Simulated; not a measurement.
# Si_C (site 2) in SiC (P6_3mc), charge +2

One charge state (+2) of a antisite in SiC (P6_3mc), run in a cell of 108 host atoms with 1 C taken out and 1 Si put in.

Main program and level: unnamed code; plane-wave PAW DFT, r2SCAN; relaxation and single points of a defect supercell at fixed charge in a uniform background.

**1. Set-up**

The cell holds 108 atoms: 55 Si and 53 C. Cell: a = 9.236 Å, b = 9.236 Å, c = 15.108 Å, α = 90.0°, β = 90.0°, γ = 120.0°. It derives from SiC (space group P6_3mc). Nearest the centre at fractional (0.667, 0.667, 0.374): Si104 at 0.00 Å, Si62 at 1.88 Å, Si98 at 1.88 Å, Si50 at 1.88 Å, Si101 at 1.89 Å, C70 at 3.08 Å, C106 at 3.08 Å, C58 at 3.08 Å. The cell carries charge +2.

Known beforehand: the electronic dielectric constant, (7.09, 7.09, 7.35), and the static one, (10.43, 10.43, 10.95), computed on the host (DFPT, PBEsol, on the r2SCAN cell), and a cell off the functional's own equilibrium shifts the ionic part.

The cell's shortest repeat is 9.2 Å.

**2. Relaxation, r2SCAN**

Random displacements of about 0.05 Å break the site symmetry at the start, so that the relaxation can reach a distorted minimum if there is one. Forces are taken at one point at (¼, ¼, ¼). The cell holds 2 electrons fewer than the neutral one, with a uniform background that keeps it neutral on the whole.

qp2.relax/input.yaml reads:

```yaml
crystal:
  lattice:
    - [9.23599493, 0.0, 0.0]
    - [-4.61799746, 7.99860624, 0.0]
    - [0.0, 0.0, 15.1078644]
  atoms:
    - { symbol: Si, position: [0.11111111, 0.22222222, 0.8329854] }
    - { symbol: Si, position: [0.22222222, 0.11111111, 0.3329854] }
[... 2 atom lines left out ...]
    - { symbol: Si, position: [0.0, 0.0, 0.49972248] }
[... 2 atom lines left out ...]
    - { symbol: C, position: [0.0, 0.0, 0.37436694] }
[... 5 atom lines left out ...]
    - { symbol: Si, position: [0.22222222, 0.44444444, 0.3329854] }
[... 7 atom lines left out ...]
    - { symbol: C, position: [0.22222222, 0.44444444, 0.20799668] }
    - { symbol: C, position: [0.22222222, 0.44444444, 0.54152848] }
[... 2 atom lines left out ...]
    - { symbol: Si, position: [0.22222222, 0.77777778, 0.3329854] }
[... 1 atom line left out ...]
    - { symbol: Si, position: [0.11111111, 0.88888889, 0.16650102] }
    - { symbol: Si, position: [0.0, 0.66666667, 0.49972248] }
[... 2 atom lines left out ...]
    - { symbol: C, position: [0.0, 0.66666667, 0.37436694] }
[... 1 atom line left out ...]
    - { symbol: C, position: [0.22222222, 0.77777778, 0.20799668] }
[... 3 atom lines left out ...]
    - { symbol: Si, position: [0.55555556, 0.11111111, 0.3329854] }
[... 1 atom line left out ...]
    - { symbol: Si, position: [0.44444444, 0.22222222, 0.16650102] }
[... 9 atom lines left out ...]
    - { symbol: Si, position: [0.55555556, 0.44444444, 0.3329854] }
    - { symbol: Si, position: [0.55555556, 0.44444444, 0.66650102] }
    - { symbol: Si, position: [0.44444444, 0.55555556, 0.16650102] }
    - { symbol: Si, position: [0.33333333, 0.33333333, 0.49972248] }
[... 2 atom lines left out ...]
    - { symbol: C, position: [0.33333333, 0.33333333, 0.37436694] }
[... 1 atom line left out ...]
    - { symbol: C, position: [0.55555556, 0.44444444, 0.20799668] }
    - { symbol: C, position: [0.55555556, 0.44444444, 0.54152848] }
[... 2 atom lines left out ...]
    - { symbol: Si, position: [0.55555556, 0.77777778, 0.3329854] }
    - { symbol: Si, position: [0.55555556, 0.77777778, 0.66650102] }
    - { symbol: Si, position: [0.44444444, 0.88888889, 0.16650102] }
    - { symbol: Si, position: [0.33333333, 0.66666667, 0.49972248] }
[... 2 atom lines left out ...]
    - { symbol: C, position: [0.33333333, 0.66666667, 0.37436694] }
[... 1 atom line left out ...]
    - { symbol: C, position: [0.55555556, 0.77777778, 0.20799668] }
    - { symbol: C, position: [0.55555556, 0.77777778, 0.54152848] }
[... 2 atom lines left out ...]
    - { symbol: Si, position: [0.88888889, 0.11111111, 0.3329854] }
[... 2 atom lines left out ...]
    - { symbol: Si, position: [0.66666667, 0.0, 0.49972248] }
[... 2 atom lines left out ...]
    - { symbol: C, position: [0.66666667, 0.0, 0.37436694] }
[... 1 atom line left out ...]
    - { symbol: C, position: [0.88888889, 0.11111111, 0.20799668] }
    - { symbol: C, position: [0.88888889, 0.11111111, 0.54152848] }
[... 2 atom lines left out ...]
    - { symbol: Si, position: [0.88888889, 0.44444444, 0.3329854] }
[... 1 atom line left out ...]
    - { symbol: Si, position: [0.77777778, 0.55555556, 0.16650102] }
    - { symbol: Si, position: [0.66666667, 0.33333333, 0.49972248] }
[... 2 atom lines left out ...]
    - { symbol: C, position: [0.66666667, 0.33333333, 0.37436694] }
[... 1 atom line left out ...]
    - { symbol: C, position: [0.88888889, 0.44444444, 0.20799668] }
    - { symbol: C, position: [0.88888889, 0.44444444, 0.54152848] }
[... 2 atom lines left out ...]
    - { symbol: Si, position: [0.88888889, 0.77777778, 0.3329854] }
    - { symbol: Si, position: [0.88888889, 0.77777778, 0.66650102] }
    - { symbol: Si, position: [0.77777778, 0.88888889, 0.16650102] }
    - { symbol: Si, position: [0.66666667, 0.66666667, 0.49972248] }
[... 2 atom lines left out ...]
    - { symbol: Si, position: [0.66666667, 0.66666667, 0.37436694] }
[... 1 atom line left out ...]
    - { symbol: C, position: [0.88888889, 0.77777778, 0.20799668] }
    - { symbol: C, position: [0.88888889, 0.77777778, 0.54152848] }
    - { symbol: C, position: [0.77777778, 0.88888889, 0.04152848] }
  host:
    repeats: [3, 3, 1]
    atoms:
      - { symbol: Si, position: [0.33333333, 0.66666667, 0.8329854] }
      - { symbol: Si, position: [0.66666667, 0.33333333, 0.3329854] }
      # ... 10 more atoms of the perfect host
total_charge: 2
basis:
  ecutwfc: 500
  xc_grid: 2
hamiltonian:
  xc: r2scan
  pseudopotentials: { kind: paw, paw: { folder: soft_1 } }
kpoints:
  mp_grid: { grid: [1, 1, 1], shift: [0.25, 0.25, 0.25] }
scf:
  occupations: { method: fixed }
  max_iter: 100
output:
  forces: true
  charged_corrections:
    epsilon: [7.09, 7.09, 7.35]
    static_epsilon: [10.43, 10.43, 10.95]
    defect_position: [0.666667, 0.666667, 0.374367]
relax:
  f_tol: 0.02
  max_steps: 80
  random_displacement: { amplitude: 0.05, seed: 249 }
checkpoint:
  write: "../qp2.relax.run"
  compress: false
  write_wavefunctions: true
  write_every: 100000
```

On the command line:

```sh
dft run input.yaml --threads 8 --pin off --max-ram 15073MiB --backend cpu --events-out ev --progress --plain --runs-dir out
```

Numbers of over 12 decimals in the logs are rounded to 6 here.

The program printed:

```text
[... repeated set-up lines and file paths are left out, and long positions are rounded to six places ...]
Engine: dft, aarch64-unknown-linux-gnu
Pseudopotentials: kind: paw
Pseudopotential: Si, paw, valence charge 4, recommended cutoff 500 eV (meta_gga), soft_1/Si.paw
Pseudopotential: C, paw, valence charge 4, recommended cutoff 500 eV (meta_gga), soft_1/C.paw
Functional definition: r2SCAN
  parameter k0 = 0.174
  parameter k1 = 0.065
  parameter a1 = 4.9479
  exchange = r2scan_x(k0 = k0, k1 = k1, a1 = a1)
  correlation = r2scan_c
Crystal: 108 atoms, lattice volume = 1116.095 Å³
Basis set: ecut = 500 eV, 28399 PW (Γ), exchange–correlation on 144×144×240 points (8 copies of the dense FFT grid, shifted against one another)
Bands: 323, of which v1, the nominal top of the filled ones, is band 215 counted from 1 (214 counted from 0)
Symmetry: 1 space group operations
k-points: 1
Non-local potential: Si, projectors of the file, l = 0: 2, l = 1: 2, l = 2: 1
Non-local potential: C, projectors of the file, l = 0: 2, l = 1: 2, l = 2: 1
PAW form: soft (Blöchl's): semilocal exchange-correlation on the pseudo side does not see the compensation charge
PAW frozen core: Si, regenerated for the run's functional (the file was generated under x = pbe(κ = 0.804, μ = 0.219515), c = pbe(β = 0.066725))
PAW frozen core: C, regenerated for the run's functional (the file was generated under x = pbe(κ = 0.804, μ = 0.219515), c = pbe(β = 0.066725))
PAW one-centre angular grid: Si, 302 points (default); XC on 160 Gauss nodes
PAW one-centre angular grid: C, 302 points (default); XC on 219 of its mesh's 2255 points in the sphere
Initial density: superposition of atomic densities (chi_scale 0.1, normalization cell, long waves kept (reshape's long-wave potential 0.26 eV rms))
Initial wavefunctions: pseudopotential atomic-orbital guess
Functional: x = r2scan, c = r2scan; τ floored in thin density (d = 2e-4 eV/Å³)
SCF iter   1: F=—  HF=-48587.954953 eV  |F-HF|=—  |Δ(HF+E_count)|=         —  Δρ=1.32e-1  dr2=2.41e2  dr2_τ=2.65e1  ethr=3.10e-3  ⟨swp⟩=6.0  Hψ=1115  notcnv=0  defer=105
preconditioner: auto → Resta (q_TF=auto, 2.327 Å⁻¹)  ε∞=3.9  [insulator: Δε(μ)=0.072 eV  Ē_g=13.546 eV  n_scr=244 (ndim 8)  ℏωp=23.0 eV  f_vac=0.000  ε∞_Penn≈3.9]
SCF iter   2: F=—  HF=-48528.264872 eV  |F-HF|=—  |Δ(HF+E_count)|=    5.97e1  Δρ=4.93e-2  dr2=2.65e1  dr2_τ=2.66e0  ethr=3.10e-3  ⟨swp⟩=4.0  Hψ=678  notcnv=0  defer=105
SCF iter   3: F=—  HF=-48529.446789 eV  |F-HF|=—  |Δ(HF+E_count)|=    1.18e0  Δρ=1.91e-2  dr2=3.82e0  dr2_τ=1.24e-1  ethr=3.10e-3  ⟨swp⟩=3.0  Hψ=431  notcnv=0  defer=105
SCF iter   4: F=—  HF=-48530.203893 eV  |F-HF|=—  |Δ(HF+E_count)|=   7.57e-1  Δρ=8.65e-3  dr2=4.87e0  dr2_τ=8.81e-2  ethr=8.89e-4  ⟨swp⟩=4.0  Hψ=341  notcnv=0  defer=105
SCF iter   5: F=—  HF=-48529.820401 eV  |F-HF|=—  |Δ(HF+E_count)|=   3.83e-1  Δρ=2.57e-3  dr2=1.41e-1  dr2_τ=5.95e-3  ethr=8.89e-4  ⟨swp⟩=3.0  Hψ=337  notcnv=0  defer=106
SCF iter   6: F=—  HF=-48529.809061 eV  |F-HF|=—  |Δ(HF+E_count)|=   1.13e-2  Δρ=1.20e-3  dr2=2.02e-2  dr2_τ=4.26e-4  ethr=3.27e-5  ⟨swp⟩=3.0  Hψ=348  notcnv=0  defer=106
SCF iter   7: F=—  HF=-48529.809503 eV  |F-HF|=—  |Δ(HF+E_count)|=   4.42e-4  Δρ=4.12e-4  dr2=6.55e-3  dr2_τ=1.79e-4  ethr=4.70e-6  ⟨swp⟩=3.0  Hψ=386  notcnv=0  defer=106
SCF iter   8: F=—  HF=-48529.808746 eV  |F-HF|=—  |Δ(HF+E_count)|=   7.57e-4  Δρ=1.89e-4  dr2=2.04e-3  dr2_τ=4.20e-5  ethr=1.52e-6  ⟨swp⟩=2.0  Hψ=344  notcnv=0  defer=106
SCF iter   9: F=—  HF=-48529.808583 eV  |F-HF|=—  |Δ(HF+E_count)|=   1.63e-4  Δρ=7.39e-5  dr2=1.54e-4  dr2_τ=2.75e-6  ethr=4.75e-7  ⟨swp⟩=2.0  Hψ=254  notcnv=0  defer=106
SCF iter  10: F=-48529.808565 eV  HF=-48529.808570 eV  |F-HF|=4.97e-6  |Δ(HF+E_count)|=   1.30e-5  Δρ=2.41e-5  dr2=8.96e-6  dr2_τ=4.66e-7  ethr=2.33e-9  ⟨swp⟩=4.0  Hψ=1127  notcnv=0
SCF 1 converged in 10 iterations: F = -48529.808565 eV  dr2 = 8.96e-6
  greatest PAW one-centre occupation: 0.781 electrons in one spin orbital (limit 2), on the Si atom at site 103 (counted from 0), in its partial waves of l = 0
relax step   1: F+E_penalty+E_count = -48529.80856469 eV  Δ(F+E_penalty+E_count) = +0.000e0 eV  max|allowed force component| = 1.148e1 eV/Å  Δτ_max = 0.0000 Å  (10 SCF iters, dr2 threshold 1.00e-5 eV, accepted)
[... the SCF cycles and remarks between the steps are left out from here to the last step ...]
relax step   2: F+E_penalty+E_count = -48536.52246237 eV  Δ(F+E_penalty+E_count) = -6.714e0 eV  max|allowed force component| = 3.072e0 eV/Å  Δτ_max = 0.1983 Å  (11 SCF iters, dr2 threshold 1.00e-4 eV, accepted)
relax step   3: F+E_penalty+E_count = -48538.23124957 eV  Δ(F+E_penalty+E_count) = -1.709e0 eV  max|allowed force component| = 9.389e-1 eV/Å  Δτ_max = 0.1529 Å  (16 SCF iters, dr2 threshold 1.00e-4 eV, accepted)
relax step   4: F+E_penalty+E_count = -48537.45576598 eV  Δ(F+E_penalty+E_count) = +7.755e-1 eV  max|allowed force component| = 3.579e0 eV/Å  Δτ_max = 0.2000 Å  (6 SCF iters, dr2 threshold 6.31e-5 eV, rejected (line search))
relax step   5: F+E_penalty+E_count = -48538.30160786 eV  Δ(F+E_penalty+E_count) = -7.036e-2 eV  max|allowed force component| = 4.597e-1 eV/Å  Δτ_max = 0.0642 Å  (13 SCF iters, accepted)
relax step   6: F+E_penalty+E_count = -48538.33906792 eV  Δ(F+E_penalty+E_count) = -3.746e-2 eV  max|allowed force component| = 6.512e-1 eV/Å  Δτ_max = 0.1000 Å  (6 SCF iters, dr2 threshold 1.97e-5 eV, accepted)
relax step   7: F+E_penalty+E_count = -48538.26531458 eV  Δ(F+E_penalty+E_count) = +7.375e-2 eV  max|allowed force component| = 6.833e-1 eV/Å  Δτ_max = 0.0989 Å  (9 SCF iters, dr2 threshold 1.00e-4 eV, rejected (line search))
relax step   8: F+E_penalty+E_count = -48538.37930865 eV  Δ(F+E_penalty+E_count) = -4.024e-2 eV  max|allowed force component| = 9.961e-2 eV/Å  Δτ_max = 0.0465 Å  (8 SCF iters, accepted)
relax step   9: F+E_penalty+E_count = -48538.38031020 eV  Δ(F+E_penalty+E_count) = -1.002e-3 eV  max|allowed force component| = 5.963e-2 eV/Å  Δτ_max = 0.0119 Å  (6 SCF iters, dr2 threshold 6.20e-7 eV, accepted)
relax step  10: F+E_penalty+E_count = -48538.38150125 eV  Δ(F+E_penalty+E_count) = -1.191e-3 eV  max|allowed force component| = 2.629e-2 eV/Å  Δτ_max = 0.0031 Å  (6 SCF iters, accepted)
relax step  11: F+E_penalty+E_count = -48538.38096243 eV  Δ(F+E_penalty+E_count) = +5.388e-4 eV  max|allowed force component| = 5.146e-2 eV/Å  Δτ_max = 0.0088 Å  (7 SCF iters, rejected (line search))
SCF iter   1: F=—  HF=-48538.382595 eV  |F-HF|=—  |Δ(HF+E_count)|=         —  Δρ=3.72e-4  dr2=2.26e-3  dr2_τ=1.07e-3  ethr=1.02e-5  ⟨swp⟩=6.0  Hψ=614  notcnv=0  defer=106
SCF iter   2: F=—  HF=-48538.382361 eV  |F-HF|=—  |Δ(HF+E_count)|=   2.35e-4  Δρ=1.72e-4  dr2=4.66e-4  dr2_τ=1.74e-5  ethr=5.25e-7  ⟨swp⟩=3.0  Hψ=493  notcnv=0  defer=106
SCF iter   3: F=—  HF=-48538.382281 eV  |F-HF|=—  |Δ(HF+E_count)|=   7.96e-5  Δρ=9.47e-5  dr2=1.31e-4  dr2_τ=2.80e-6  ethr=1.08e-7  ⟨swp⟩=2.0  Hψ=293  notcnv=0  defer=103
SCF iter   4: F=—  HF=-48538.382294 eV  |F-HF|=—  |Δ(HF+E_count)|=   1.30e-5  Δρ=2.35e-5  dr2=7.58e-6  dr2_τ=6.45e-7  ethr=3.05e-8  ⟨swp⟩=2.0  Hψ=383  notcnv=0  defer=102
SCF iter   5: F=—  HF=-48538.381844 eV  |F-HF|=—  |Δ(HF+E_count)|=   4.50e-4  Δρ=9.27e-6  dr2=7.39e-7  dr2_τ=4.09e-8  ethr=1.76e-9  ⟨swp⟩=2.0  Hψ=417  notcnv=0  defer=102
SCF iter   6: F=—  HF=-48538.381845 eV  |F-HF|=—  |Δ(HF+E_count)|=   2.49e-7  Δρ=2.83e-6  dr2=1.28e-7  dr2_τ=1.01e-8  ethr=2.33e-11  ⟨swp⟩=5.0  Hψ=1132  notcnv=0
SCF iter   7: F=-48538.381845 eV  HF=-48538.381845 eV  |F-HF|=6.77e-10  |Δ(HF+E_count)|=   5.82e-9  Δρ=6.34e-7  dr2=5.70e-9  dr2_τ=4.72e-10  ethr=2.33e-11  ⟨swp⟩=4.0  Hψ=880  notcnv=0
SCF 12 converged in 7 iterations: F = -48538.381845 eV  dr2 = 5.70e-9
relax step  12: F+E_penalty+E_count = -48538.38184470 eV  Δ(F+E_penalty+E_count) = -3.435e-4 eV  max|allowed force component| = 1.473e-2 eV/Å  Δτ_max = 0.0043 Å  (7 SCF iters, accepted)
NSCF: frozen V_eff on 1 k-points
the band table was solved once a step of the walk had ended and its energy, with any forces and stress, was formed, with the checks that follow a solve (1733 applications of the Hamiltonian). They found nothing against the state; [...]
iter 1 solved again at ethr=1.32e-12 eV; its pass at ethr=3.10e-3 eV (dr2=5.66e-9 eV) is discarded
SCF iter   1: F=—  HF=-48538.381845 eV  |F-HF|=—  |Δ(HF+E_count)|=         —  Δρ=6.34e-7  dr2=5.72e-9  dr2_τ=4.72e-10  ethr=1.32e-12  ⟨swp⟩=3.0  Hψ=1180  notcnv=0
SCF iter   2: F=-48538.381845 eV  HF=-48538.381845 eV  |F-HF|=9.53e-10  |Δ(HF+E_count)|=  9.09e-10  Δρ=3.46e-7  dr2=9.83e-10  dr2_τ=5.37e-11  ethr=1.32e-12  ⟨swp⟩=3.0  Hψ=665  notcnv=0
SCF 13 converged in 2 iterations: F = -48538.381845 eV  dr2 = 9.83e-10
NSCF: frozen V_eff on 1 k-points
the band table was solved once a step of the walk had ended and its energy, with any forces and stress, was formed, with the checks that follow a solve (1048 applications of the Hamiltonian). They found nothing against the state; [...]
SCF converged after 2 iterations
Free energy (F): -48538.381845 eV
Harris-Foulkes:  -48538.381845 eV  (|F-HF|=9.53e-10)
Internal energy: -48538.381845 eV  (E = F + TS)
E sigma→0 (E₀):  -48538.381845 eV
Fermi energy:    9.379768 eV
--- Per-component energies (eV) ---
  E_band       = 1385.580605
  E_kinetic    = 7147.257615
  E_local      = -5106.747418  (includes V_loc(G=0)·N_el)
  E_nonlocal   = 2382.652720
  E_hartree    = 1747.947333
  E_xc         = -5470.014372
  E_vxc        = -6328.980688  (∫ρ·V_xc dr)
  E_paw        = -33891.008208  (= ΣΔE_a)
  E_vpaw       = -498.066274  (= ΣTr[D̂ρ^β])
  E_aug_tail   = 0.000819  (compensation charges beyond the density's cutoff)
  E_vtau       = 293.569200  (kinetic-family band-sum trace: ∫τ·v_τ [+ j·A + Jᵃ·Aᵃ] dr)
  E_ewald      = -15342.953497
  E_core_change = -5.516836  (= ΣΔE_core)
  E_smearing   = -0.000000  (= −TS)
  E_closure    = 0.000000  (closes the sum)
  E_deformation_potential = 36.393836  (in the stress; not in F)
  Σ components = -48538.381845   (vs F -48538.381845, Δ=0.00e0)
--- Forces (eV/Å), atoms counted from 1 ---
  atom   1  Si    -0.00040004    -0.00045472     0.00000742
  atom   2  Si    -0.00199725     0.00056953     0.00184664
  [... 47 atoms left out ...]
  atom  50  Si     0.00286799     0.00151734    -0.00162466
  [... 7 atoms left out ...]
  atom  58  C     -0.00008762    -0.00055345    -0.00263948
  [... 3 atoms left out ...]
  atom  62  Si    -0.00675738     0.00236928     0.01215141
  [... 5 atoms left out ...]
  atom  68  C      0.00182891    -0.00345791    -0.00380584
  [... 1 atom left out ...]
  atom  70  C      0.00641778    -0.00330648     0.00064008
  [... 9 atoms left out ...]
  atom  80  C      0.00401183    -0.00125795    -0.00460417
  [... 17 atoms left out ...]
  atom  98  Si    -0.00222485    -0.00797960    -0.00019396
  [... 2 atoms left out ...]
  atom 101  Si    -0.01472219     0.00967454     0.00442099
  [... 2 atoms left out ...]
  atom 104  Si     0.00730593    -0.00261524    -0.00347800
  [... 1 atom left out ...]
  atom 106  C      0.00093868     0.00150950    -0.00289857
  [... 2 atoms left out ...]
  max |Σ_I F_I| component: 2.53e-2 eV/Å
--- Charged-cell corrections in eV (Makov–Payne, q = +2.000 e, ε = [10.430, 10.430, 10.950]) ---
  F (periodic)     = -48538.381845  (uncorrected; the corrections below are reported, never added to it)
  E_corr1          = +0.666091  (monopole, q²α_M/2ε̄L, of the cell on which ε is isotropic)
  F Makov-Payne    = -48537.715754  (F + E_corr1; no measured alignment; for a localised charge, not one spread in a band: unchecked)
  no potential alignment in this run, which stands beside a crystal: run the host's input off dft write-host-input, and read the two finished runs by dft place-levels (neither reads a slab, a wire or a sheet, whose cell leaves a vacuum)
--- Band table (eV) ---
  k-point 0: bands = ["-6.4647", "-6.0852", "-6.0044", "-5.9059", [... 315 left out ...] "18.1528", "18.1737", "18.2089", "18.2283"]
--- Relaxed structure (12 steps of the walk, 9 accepted, 0 SCFs on fresh bases) ---
  F+E_penalty+E_count = -48538.38184470 eV   max|allowed force component| = 1.473e-2 eV/Å
  atoms:
    - { symbol: Si, position: [0.111707, 0.221660, 0.833201] }
    - { symbol: Si, position: [0.221469, 0.111599, 0.332089] }
    [... 47 atoms left out ...]
    - { symbol: Si, position: [0.533932, 0.412790, 0.323978] }
    [... 7 atoms left out ...]
    - { symbol: C, position: [0.552319, 0.438730, 0.202876] }
    [... 3 atoms left out ...]
    - { symbol: Si, position: [0.535063, 0.797580, 0.323690] }
    [... 5 atoms left out ...]
    - { symbol: C, position: [0.330590, 0.665438, 0.375717] }
    [... 1 atom left out ...]
    - { symbol: C, position: [0.555481, 0.777510, 0.204839] }
    [... 9 atoms left out ...]
    - { symbol: C, position: [0.667848, 0.002342, 0.375885] }
    [... 17 atoms left out ...]
    - { symbol: Si, position: [0.919731, 0.798698, 0.323993] }
    [... 2 atoms left out ...]
    - { symbol: Si, position: [0.664992, 0.667462, 0.520957] }
    [... 2 atoms left out ...]
    - { symbol: Si, position: [0.668905, 0.664531, 0.377368] }
    [... 1 atom left out ...]
    - { symbol: C, position: [0.894617, 0.780742, 0.202733] }
    [... 2 atoms left out ...]
```

It took 3.9 min on 8 threads of Arm Neoverse V1, shared host; peak memory 3.1 GiB; 29 min of CPU time.

Relaxation path:

```csv
step,energy less that of the first step (eV),largest force component (eV/Å)
1,0.0000,11.4832
2,-6.7139,3.0720
3,-8.4227,0.9389
4,-7.6472,3.5793
5,-8.4930,0.4597
6,-8.5305,0.6512
7,-8.4567,0.6833
8,-8.5707,0.0996
9,-8.5717,0.0596
10,-8.5729,0.0263
11,-8.5724,0.0515
12,-8.5733,0.0147
```

Relaxation steps 4, 7, 11 were tried and not accepted.

The atoms that moved most (Å, from the sites as typed, ahead of the random displacement, the mean shift of all atoms taken out):

```csv
atom,dx,dy,dz,length
Si62,-0.281,0.159,-0.144,0.354
Si101,-0.019,0.007,0.317,0.318
Si50,-0.054,-0.252,-0.140,0.293
Si98,0.188,0.168,-0.140,0.288
C71,-0.050,0.028,0.085,0.103
C106,0.039,0.025,-0.083,0.095
C58,-0.004,-0.045,-0.081,0.093
C59,-0.012,-0.042,0.075,0.087
```

The largest force component ends at 0.0147 eV/Å, within the tolerance of 0.02 eV/Å. The energy fell by 8.57 eV, counted from the randomly displaced start.

Neighbours of Si104 at the end:

```csv
atom,distance (Å)
Si98,2.164
Si101,2.170
Si50,2.171
Si62,2.284
C92,3.058
C32,3.060
C80,3.125
C107,3.126
C68,3.129
C8,3.131
C59,3.131
C56,3.133
C70,3.174
C71,3.177
```

(Part 1 of 2 ends here.)

[Logs are printed without paths, hosts, clocks, repeated set-up lines and the standing remarks that a program may print on its own settings, such as how far it seeks lower states.]

[Hosts, paths, dates, database ids (printed as entryN), source tags and the programs' standing remarks are cut or masked in the printed files.]

[A defect's name tells the site on which it was built; relaxed atoms can leave that site.]

[For some hosts the program warned that the k-mesh of the response run may be too coarse for force constants and the static dielectric constant; such warnings are not shown here.]
